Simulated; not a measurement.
# InP (F-43m): G0W0 levels on several kinds of atomic data

Aim: G0W0 levels of InP (F-43m) at Γ with PAW set soft_1, hard PAW, norm-conserving and all-electron data.

Calculated with an electronic-structure code; G0W0 on PBE, plane waves, several kinds of atomic data.

### Step 1. Set-up

The structure is cubic, space group F-43m (No. 216). The conventional cell has a = 5.869 Å, b = 5.869 Å, c = 5.869 Å, α = 90.00°, β = 90.00°, γ = 90.00°. In has 4 P at 2.54 Å nearest. P has 4 In at 2.54 Å nearest. Farther neighbours are not listed.

The cell and positions come from the Crystallography Open Database and are kept as given unless a step says otherwise.

### Step 2. PAW set soft_1 data

G0W0 replaces the xc potential by the self-energy, built once from these orbitals. Only a window of levels is corrected, while the sums run over the empty bands that the input names. This step takes PAW set soft_1 files.

This step: G0W0 on PBE, plane waves, PAW; PAW set soft_1.

Contents of input.yaml:

```yaml
crystal:
  lattice:
    - [0.0, 2.93435, 2.93435]
    - [2.93435, 0.0, 2.93435]
    - [2.93435, 2.93435, 0.0]
  atoms:
    - { symbol: In, position: [0.0, 0.0, 0.0] }
    - { symbol: P, position: [0.25, 0.25, 0.25] }
kpoints:
  mp_grid: { grid: [4, 4, 4] }
hamiltonian:
  xc: pbe
  pseudopotentials: { kind: paw, paw: { folder: soft_1 } }
scf:
  occupations: { method: fixed }
gw:
  n_empty_bands: 210
  ecut_chi: 150.0
  qp_bands: [v6, c3]
  qp_kpoints: [[0, 0, 0]]
  screening: { model: contour_deformation }
```

The run is started by

```bash
$ dft run input.yaml --threads 3 --pin off --max-ram 92160MiB --backend cuda --events-out ev --progress --plain --runs-dir out --devices 1 --max-vram 13GiB
```

Numbers of over 12 decimals in the logs are rounded to 6 here.

The program printed:

```text
GPUs: using 1 of 1 available (devices: 1).
Engine: dft, x86_64-unknown-linux-gnu
Pseudopotentials: kind: paw
Pseudopotential: In, paw, valence charge 13, recommended cutoff 420 eV (normal), soft_1/In.paw
Pseudopotential: P, paw, valence charge 5, recommended cutoff 420 eV (normal), soft_1/P.paw
Functional definition: PBE
  parameter kappa = 0.804
  parameter beta = 0.066725
  exchange = pbe_x(kappa = kappa, mu = beta*pi^2/3)
  correlation = pbe_c(beta = beta)
device memory: the entry about to start is reckoned to put 0.8 GiB on a device that reports 57.5 GiB free (of which the cap on the GPU budget leaves the run 13.0 GiB)
GPU FFT provider: cuFFT
GPU libraries: cuBLAS 13.8.2, cuFFT 12.4.0, cuSOLVER 12.3.4
Crystal: 2 atoms, lattice volume = 50.532 Å³
Basis set: ecut = 420 eV, 965 PW (Γ)
Bands: 13, of which v1, the nominal top of the filled ones, is band 9 counted from 1 (8 counted from 0)
Symmetry: 24 space group operations
Space group: F-43m (ITA 216), of the structure as read, at distance tolerance 3.7e-5 Å
k-points: 8 of 64 (time reversal used)
Non-local potential: In, projectors of the file, l = 0: 2, l = 1: 2, l = 2: 2, l = 3: 1
Non-local potential: P, projectors of the file, l = 0: 2, l = 1: 2, l = 2: 1
PAW form: soft (Blöchl's): semilocal exchange-correlation on the pseudo side does not see the compensation charge
PAW one-centre angular grid: In, 590 points (default); XC on 64 Gauss nodes
PAW one-centre angular grid: P, 110 points (default); XC on 64 Gauss nodes
Initial density: superposition of atomic densities (chi_scale 0.1, normalization cell, long waves kept (reshape's long-wave potential 0.00 eV rms))
Initial wavefunctions: pseudopotential atomic-orbital guess
GPU buffer pool allocated for 27000 grid points (all kernels)
GPU transforms: local potential and band sums: pruned to the plane-wave sphere, on 27×27×27
Functional: x = pbe(κ = 0.804, μ = 0.219515), c = pbe(β = 0.066725)
SCF iter   1: F=—  HF=-6354.195331 eV  |F-HF|=—  |Δ(HF+E_count)|=         —  Δρ=3.59e-2  dr2=9.60e-1  ethr=3.10e-3  ⟨swp⟩=5.0  Hψ=565  notcnv=0  defer=11
preconditioner: auto → none  [insulator: Δε(μ)=0.973 eV  Ē_g=14.435 eV  n_scr=14 (ndim 8)  ℏωp=22.2 eV  f_vac=0.000  ε∞_Penn≈3.4]
SCF iter   2: F=—  HF=-6353.952275 eV  |F-HF|=—  |Δ(HF+E_count)|=   2.43e-1  Δρ=1.65e-2  dr2=9.73e-2  ethr=3.10e-3  ⟨swp⟩=3.1  Hψ=232  notcnv=0  defer=10
SCF iter   3: F=—  HF=-6353.943902 eV  |F-HF|=—  |Δ(HF+E_count)|=   8.37e-3  Δρ=6.57e-3  dr2=1.57e-2  ethr=5.41e-4  ⟨swp⟩=2.9  Hψ=181  notcnv=0  defer=12
SCF iter   4: F=—  HF=-6353.944594 eV  |F-HF|=—  |Δ(HF+E_count)|=   6.92e-4  Δρ=1.10e-3  dr2=4.30e-4  ethr=8.70e-5  ⟨swp⟩=3.6  Hψ=201  notcnv=0  defer=12
SCF iter   5: F=—  HF=-6353.944502 eV  |F-HF|=—  |Δ(HF+E_count)|=   9.29e-5  Δρ=2.34e-4  dr2=1.34e-5  ethr=2.39e-6  ⟨swp⟩=2.0  Hψ=196  notcnv=0  defer=12
SCF iter   6: F=—  HF=-6353.944518 eV  |F-HF|=—  |Δ(HF+E_count)|=   1.67e-5  Δρ=2.41e-5  dr2=2.07e-7  ethr=7.42e-8  ⟨swp⟩=2.1  Hψ=143  notcnv=0  defer=10
SCF iter   7: F=-6353.944518 eV  HF=-6353.944518 eV  |F-HF|=1.76e-9  |Δ(HF+E_count)|=   8.17e-8  Δρ=2.67e-6  dr2=3.45e-9  ethr=5.56e-10  ⟨swp⟩=6.1  Hψ=511  notcnv=0
SCF 1 converged in 7 iterations: F = -6353.944518 eV  dr2 = 3.45e-9
[...]
device memory: the entry about to start is reckoned to put 1.3 GiB on a device that reports 57.5 GiB free (of which the cap on the GPU budget leaves the run 13.0 GiB)
NSCF: frozen V_eff on 8 k-points
[...]
device memory: the entry about to start is reckoned to put 3.6 GiB on a device that reports 57.5 GiB free (of which the cap on the GPU budget leaves the run 13.0 GiB)
NSCF: frozen V_eff on 8 k-points
G₀W₀ screening: q 1/8
[... further progress lines ...]
device memory: the entry about to start is reckoned to put 0.3 GiB on a device that reports 60.2 GiB free (of which the cap on the GPU budget leaves the run 13.0 GiB)
NSCF: frozen V_eff on 1 k-points
SCF converged after 7 iterations
Free energy (F): -6353.944518 eV
Harris-Foulkes:  -6353.944518 eV  (|F-HF|=1.76e-9)
Internal energy: -6353.944518 eV  (E = F + TS)
E sigma→0 (E₀):  -6353.944518 eV
Fermi energy:    7.024351 eV
--- Per-component energies (eV) ---
  E_band       = -51.851010
  E_kinetic    = 288.184541
  E_local      = -1333.946846  (includes V_loc(G=0)·N_el)
  E_nonlocal   = 359.649910
  E_hartree    = 535.467426
  E_xc         = -215.485278
  E_vxc        = -150.017733  (∫ρ·V_xc dr)
  E_paw        = -4768.707758  (= ΣΔE_a)
  E_vpaw       = -286.655965  (= ΣTr[D̂ρ^β])
  E_aug_tail   = 0.000148  (compensation charges beyond the density's cutoff)
  E_ewald      = -1219.106662
  E_smearing   = -0.000000  (= −TS)
  E_closure    = 0.000000  (closes the sum)
  Σ components = -6353.944518   (vs F -6353.944518, Δ=0.00e0)
--- Band table (eV; the first three rows and the last of 8) ---
  k-point 0: bands = [... 5 lower, -4.4707, 7.0244, 7.0244, 7.0244, 7.7032, 11.0824, 11.0824, 11.0824]
  k-point 1: bands = [... 5 lower, -3.7977, 3.5794, 6.4669, 6.4669, 8.7915, 11.7822, 11.7822, 12.3239]
  k-point 2: bands = [... 5 lower, -2.7550, 1.2952, 6.0530, 6.0530, 8.4970, 11.8028, 11.8028, 14.1069]
  k-point 7: bands = [... 5 lower, -2.0233, 1.4178, 4.0771, 4.1163, 11.2988, 11.3753, 12.5556, 13.2142]
--- G₀W₀: contour deformation, 7 samples at zero and on the imaginary axis and 4 off it, 64 q-points, 210 empty bands' worth ---
  eigenvalues of the whole cell's RPA ε∞ on this k-mesh (on a slab, of 1 + 4πα/V) = 47.1506, 47.1506, 47.1506; static W/v taken at q = 0 is 0.021209
  bands read: the sum over 219 bands ends inside a degenerate multiplet in 1 slot, whose members it reads at an even weight; the widest, k=6: bands 219 to 220 (counted from 1) at 1/2 each
  `?` marks the rows in doubt; gw_qp.tsv's column doubts and the gw_qp event give each row's grounds
    ik  band        ε_KS         Σx   Σc(E_QP)       V_xc       Z   E_QP_lin       E_QP  E_QP is
     0     4     -7.0528   -41.9455     6.6683   -33.2720  0.6976    -9.0088    -9.0580  root
     0     5     -7.0528   -41.9455     6.6683   -33.2720  0.6976    -9.0088    -9.0580  root
     0     6     -4.4707   -20.2840     6.6408   -13.3151  0.5917    -4.8061    -4.7988  root ?
     0     7      7.0244   -16.9005     1.3545   -15.0680  0.7327     6.5328     6.5464  root
     0     8      7.0244   -16.9005     1.3545   -15.0680  0.7327     6.5328     6.5464  root
     0     9      7.0244   -16.9005     1.3545   -15.0680  0.7327     6.5328     6.5464  root
     0    10      7.7032    -9.9811    -4.0942   -14.0723  0.7528     7.7003     7.7003  root
     0    11     11.0824    -7.0394    -4.4686   -11.5529  0.7451    11.1274    11.1273  root
     0    12     11.0824    -7.0394    -4.4686   -11.5529  0.7451    11.1274    11.1273  root
```

Wall time 9 s (1 × NVIDIA H100 80GB HBM3 (shared by 6 runs) with 3 threads of AMD EPYC 7R13 (Zen 3), shared host); peak memory 1 GiB.

This step gave:

```yaml
bands_summed: 219
rpa_eps_infinity_on_this_mesh_eigenvalues: 47.15, 47.15, 47.15
plane_waves_in_the_screening_matrix: 181
q_points_in_the_mesh: 64
least_direct_g0w0_gap_on_the_computed_points: 1.154 eV
```

### Step 3. Hard PAW data

This step: G0W0 on PBE, plane waves, PAW.

input.yaml, as its differences from that of step 2:

```diff
@@ -12,3 +12,3 @@
   xc: pbe
-  pseudopotentials: { kind: paw, paw: { folder: soft_1 } }
+  pseudopotentials: { kind: paw, source: dft }
 scf:
```

The program printed:

```text
GPUs: using 1 of 1 available (devices: 1).
[...]
GPU FFT provider: cuFFT
GPU libraries: cuBLAS 13.8.2, cuFFT 12.4.0, cuSOLVER 12.3.4
Crystal: 2 atoms, lattice volume = 50.532 Å³
Basis set: ecut = 710 eV, 2109 PW (Γ)
Bands: 17, of which v1, the nominal top of the filled ones, is band 13 counted from 1 (12 counted from 0)
[... 1 set-up line left out ...]
[...]
k-points: 8 of 64 (time reversal used)
[...]
GPU buffer pool allocated for 91125 grid points (all kernels)
[...]
SCF iter   1: F=—  HF=-9723.493188 eV  |F-HF|=—  |Δ(HF+E_count)|=         —  Δρ=3.51e-2  dr2=9.40e-1  ethr=3.10e-3  ⟨swp⟩=5.0  Hψ=622  notcnv=0  defer=11
[...]
SCF iter   7: F=-9723.254510 eV  HF=-9723.254510 eV  |F-HF|=4.12e-9  |Δ(HF+E_count)|=   2.52e-7  Δρ=6.38e-6  dr2=1.11e-8  ethr=3.85e-10  ⟨swp⟩=6.1  Hψ=644  notcnv=0
SCF 1 converged in 7 iterations: F = -9723.254510 eV  dr2 = 1.11e-8
[...]
NSCF: frozen V_eff on 8 k-points
[...]
G₀W₀ screening: q 1/8
[... further progress lines ...]
[...]
SCF converged after 7 iterations
Free energy (F): -9723.254510 eV
[...]
Internal energy: -9723.254510 eV  (E = F + TS)
E sigma→0 (E₀):  -9723.254510 eV
Fermi energy:    7.996185 eV
[...]
--- Band table (eV; the first three rows and the last of 8) ---
  k-point 0: bands = [... 9 lower, -3.4992, 7.9962, 7.9962, 7.9962, 8.6759, 12.0567, 12.0567, 12.0567]
  k-point 1: bands = [... 9 lower, -2.8265, 4.5517, 7.4391, 7.4391, 9.7648, 12.7563, 12.7563, 13.2971]
  k-point 2: bands = [... 9 lower, -1.7841, 2.2678, 7.0255, 7.0255, 9.4700, 12.7766, 12.7766, 15.0815]
  k-point 7: bands = [... 9 lower, -1.0523, 2.3899, 5.0499, 5.0894, 12.2719, 12.3490, 13.5295, 14.1871]
[...]
0     8     -6.0936   -41.9316     7.0618   -33.2570  0.6960    -7.6297    -7.7065  root
     0     9     -6.0936   -41.9316     7.0618   -33.2570  0.6960    -7.6297    -7.7065  root
     0    10     -3.4992   -20.2844     6.6219   -13.3165  0.5870    -3.8555    -3.8452  root ?
     0    11      7.9962   -16.8978     1.3769   -15.0680  0.7328     7.5316     7.5433  root
     0    12      7.9962   -16.8978     1.3769   -15.0680  0.7328     7.5316     7.5433  root
     0    13      7.9962   -16.8978     1.3769   -15.0680  0.7328     7.5316     7.5433  root
     0    14      8.6759   -10.0073    -4.0624   -14.0872  0.7529     8.6935     8.6934  root
     0    15     12.0567    -7.0288    -4.4783   -11.5471  0.7450    12.0968    12.0967  root
     0    16     12.0567    -7.0288    -4.4783   -11.5471  0.7450    12.0968    12.0967  root
```

Elapsed: 13 s, on 1 × NVIDIA H100 80GB HBM3 (shared by 6 runs) with 3 threads; peak memory 1.1 GiB.

This step gave:

```
bands summed                                 : 223
RPA ε∞ on this mesh (eigenvalues)            : 47.02, 47.02, 47.02
plane waves in the screening matrix          : 181
q-points in the mesh                         : 64
least direct G0W0 gap on the computed points : 1.150 eV
```

### Step 4. Norm-conserving data

This step: G0W0 on PBE, plane waves, norm-conserving pseudopotentials.

input.yaml, as its differences from that of step 3:

```diff
@@ -12,3 +12,3 @@
   xc: pbe
-  pseudopotentials: { kind: paw, source: dft }
+  pseudopotentials: { kind: nc }
 scf:
```

The program printed:

```text
GPUs: using 1 of 1 available (devices: 1).
[...]
GPU FFT provider: cuFFT
GPU libraries: cuBLAS 13.8.2, cuFFT 12.4.0, cuSOLVER 12.3.4
Crystal: 2 atoms, lattice volume = 50.532 Å³
Basis set: ecut = 952.398519 eV, 3383 PW (Γ)
Bands: 13, of which v1, the nominal top of the filled ones, is band 9 counted from 1 (8 counted from 0)
[... 1 set-up line left out ...]
[...]
k-points: 8 of 64 (time reversal used)
[...]
0     7      7.1414   -16.8966     1.3459   -15.0600  0.7324     6.6358     6.6507  root
     0     8      7.1414   -16.8966     1.3459   -15.0600  0.7324     6.6358     6.6507  root
     0     9      7.1414   -16.8966     1.3459   -15.0600  0.7324     6.6358     6.6507  root
     0    10      7.8125   -10.0186    -4.0655   -14.1174  0.7528     7.8457     7.8456  root
     0    11     11.2098    -7.0424    -4.4775   -11.5651  0.7449    11.2552    11.2550  root
     0    12     11.2098    -7.0424    -4.4775   -11.5651  0.7449    11.2552    11.2550  root
[key lines of the parts left out:]
SCF converged after 7 iterations
Free energy (F): -1996.434214 eV
Fermi energy:    7.141383 eV
```

It took 16 s on 1 × NVIDIA H100 80GB HBM3 (shared by 6 runs) with 3 threads; peak memory 1.1 GiB; 19 s of CPU time.

Numbers from this step:

* bands summed: 219
* RPA ε∞ on this mesh (eigenvalues): 48.32, 48.32, 48.32
* plane waves in the screening matrix: 181
* least direct G0W0 gap on the computed points: 1.195 eV

### Step 5. All-electron data

This step: G0W0 on PBE, plane waves, all-electron datasets made for the crystal.

input.yaml, as its differences from that of step 4:

```diff
@@ -12,3 +12,3 @@
   xc: pbe
-  pseudopotentials: { kind: nc }
+  pseudopotentials: { kind: all_electron }
 scf:
```

The program printed:

```text
GPUs: using 1 of 1 available (devices: 1).
[...]
GPU FFT provider: cuFFT
GPU libraries: cuBLAS 13.8.2, cuFFT 12.4.0, cuSOLVER 12.3.4
Crystal: 2 atoms, lattice volume = 50.532 Å³
Basis set: ecut = 2805 eV, 16889 PW (Γ), exchange–correlation on 144×144×144 points (8 copies of the dense FFT grid, shifted against one another)
Bands: 39, of which v1, the nominal top of the filled ones, is band 32 counted from 1 (31 counted from 0)
[...]
0    30     11.2726   -16.9005     1.3480   -15.0722  0.7336    10.7779    10.7923  root
     0    31     11.2726   -16.9005     1.3480   -15.0722  0.7336    10.7779    10.7923  root
     0    32     11.2726   -16.9005     1.3480   -15.0722  0.7336    10.7779    10.7923  root
     0    33     11.9521   -10.0004    -4.1116   -14.0893  0.7538    11.9295    11.9294  root
     0    34     15.3337    -7.0326    -4.4872   -11.5528  0.7455    15.3667    15.3667  root
     0    35     15.3337    -7.0326    -4.4872   -11.5528  0.7455    15.3667    15.3667  root
[key lines of the parts left out:]
SCF converged after 7 iterations
Free energy (F): -169355.299605 eV
Fermi energy:    11.272590 eV
```

Elapsed: 30 s, on 1 × NVIDIA H100 80GB HBM3 (shared by 6 runs) with 3 threads; peak memory 2.1 GiB.

This step gave:

```yaml
bands_summed: 242
rpa_eps_infinity_on_this_mesh_eigenvalues: 47.12, 47.12, 47.12
plane_waves_in_the_screening_matrix: 181
least_direct_g0w0_gap_on_the_computed_points: 1.137 eV
```

### Step 6. The levels at Γ

PBE levels at Γ, in eV from the top filled level at Γ, which need not be the valence top:

```csv
band,PAW set soft_1,hard PAW,norm-conserving,all-electron
v6,-14.077,-14.090,-14.130,-14.082
v5,-14.077,-14.090,-14.130,-14.082
v4,-11.495,-11.495,-11.497,-11.494
v3,0.000,0.000,0.000,0.000
v2,0.000,0.000,0.000,0.000
v1,0.000,0.000,0.000,0.000
c1,0.679,0.680,0.671,0.679
c2,4.058,4.060,4.068,4.061
c3,4.058,4.060,4.068,4.061
```

G0W0 levels at Γ, in eV from the top filled level at Γ, which need not be the valence top:

```csv
band,PAW set soft_1,hard PAW,norm-conserving,all-electron
v6,-15.604,-15.250,-15.873,-15.151
v5,-15.604,-15.250,-15.873,-15.151
v4,-11.345,-11.389,-11.320,-11.381
v3,0.000,0.000,0.000,0.000
v2,0.000,0.000,0.000,0.000
v1,0.000,0.000,0.000,0.000
c1,1.154,1.150,1.195,1.137
c2,4.581,4.553,4.604,4.574
c3,4.581,4.553,4.604,4.574
```

Times are wall times on 1 × NVIDIA H100 80GB HBM3 (shared by 6 runs) with 3 threads of AMD EPYC 7R13 (Zen 3), shared host, good to a factor of about two.

```csv
data,cutoff (eV),plane waves,electrons,time,host memory (GiB)
PAW set soft_1,420,965,18.0,9 s,1.0
hard PAW,710,2109,26.0,13 s,1.1
norm-conserving,952,3383,18.0,16 s,1.1
all-electron,2805,16889,64.0,30 s,2.1
```

### Step 7. Summary of results

```json
{"PAW set soft_1": "direct gap at Γ 1.15 eV (start 0.68 eV)", "hard PAW": "direct gap at Γ 1.15 eV (start 0.68 eV)", "norm-conserving": "direct gap at Γ 1.19 eV (start 0.67 eV)", "all-electron": "direct gap at Γ 1.14 eV (start 0.68 eV)", "settings": "4×4×4 mesh, 210 empty bands, screening to 150 eV"}
```

**Reading.** Against the all-electron run, the direct G0W0 gap at Γ differs by +0.02 eV (PAW set soft_1), +0.01 eV (hard PAW) and +0.06 eV (norm-conserving), and the starting gap by −0.001, +0.0002 and −0.01 eV. The largest difference in any level is −0.72 eV, for v6 on norm-conserving data. All runs share mesh, empty bands and screening cutoff, which are modest; harder data converge more slowly in bands, so part of the differences is basis error. The RPA ε∞ on this mesh reaches over 25; with a narrow direct gap a coarse mesh can overstate it, and the correction is then too small. The many-body steps are scalar-relativistic: spin-orbit coupling is not in them.

[Paths, hosts, dates, memory and timing lines, banners, echoed tables and standing remarks are left out of the program output.]

[Logs are printed without paths, hosts, clocks, repeated set-up lines and the standing remarks that a program may print on its own settings, such as how far it seeks lower states.]

[Runs of the session that timed out or met a known fault of the program may be left out.]

[Cells called generated may have been cut or substituted from an entry of the Crystallography Open Database or the Materials Project.]

[Hosts, paths, dates, database ids (printed as entryN), source tags and the programs' standing remarks are cut or masked in the printed files.]
